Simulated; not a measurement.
Entries from a set of simulations; values are calculated unless marked as measured.

### GeSe (Pnma): spin-orbit coupling beyond the local functionals

The structure is orthorhombic, space group Pnma (No. 62). The conventional cell has a = 10.790 Å, b = 3.820 Å, c = 4.380 Å, α = 90.00°, β = 90.00°, γ = 90.00°. Ge has 3 Se at 2.54 to 2.58 Å nearest. Nearest to Se lie 3 Ge at 2.54 to 2.58 Å. Farther neighbours and most contacts between anions are not listed.

```
Ge Se
1.0
    10.79000    0.00000    0.00000
     0.00000    3.82000    0.00000
     0.00000    0.00000    4.38000
Ge Se
4 4
Direct
  0.12100 0.75000 0.89400
  0.62100 0.75000 0.60600
  0.37900 0.25000 0.39400
  0.87900 0.25000 0.10600
  0.85200 0.75000 0.49700
  0.35200 0.75000 0.00300
  0.64800 0.25000 0.99700
  0.14800 0.25000 0.50300
```

- method: DFT, HSE06 with spin-orbit coupling, plane waves, PAW (and 1 further level or step)
- program: unnamed code
- settings of one run: cutoff 420 eV, 2×4×4 k-mesh, smearing width 0.02 eV, default PAW
- cost: 2 runs, 4.5 min in all on 1 × NVIDIA H100 80GB HBM3 (shared by 6 runs) with 3 threads of AMD EPYC 7R13 (Zen 3), shared host (the runs of this entry)
- notes: The database entry behind the starting cell differs from later determinations by our own check (about 0.3 % short). The cell and positions come from the Crystallography Open Database and are kept as given unless a step says otherwise.
- HSE06: 1.13 eV
- HSE06+SOC: 1.10 eV

Spin-orbit coupling changes the gap by −0.03 eV and the least direct gap by −0.03 eV.

[Paths, hosts, dates, memory and timing lines, banners, echoed tables and standing remarks are left out of the program output.]

[Logs are printed without paths, hosts, clocks, repeated set-up lines and the standing remarks that a program may print on its own settings, such as how far it seeks lower states.]

[Runs of the session that timed out or met a known fault of the program may be left out.]

[Cells called generated may have been cut or substituted from an entry of the Crystallography Open Database or the Materials Project.]

[Hosts, paths, dates, database ids (printed as entryN), source tags and the programs' standing remarks are cut or masked in the printed files.]
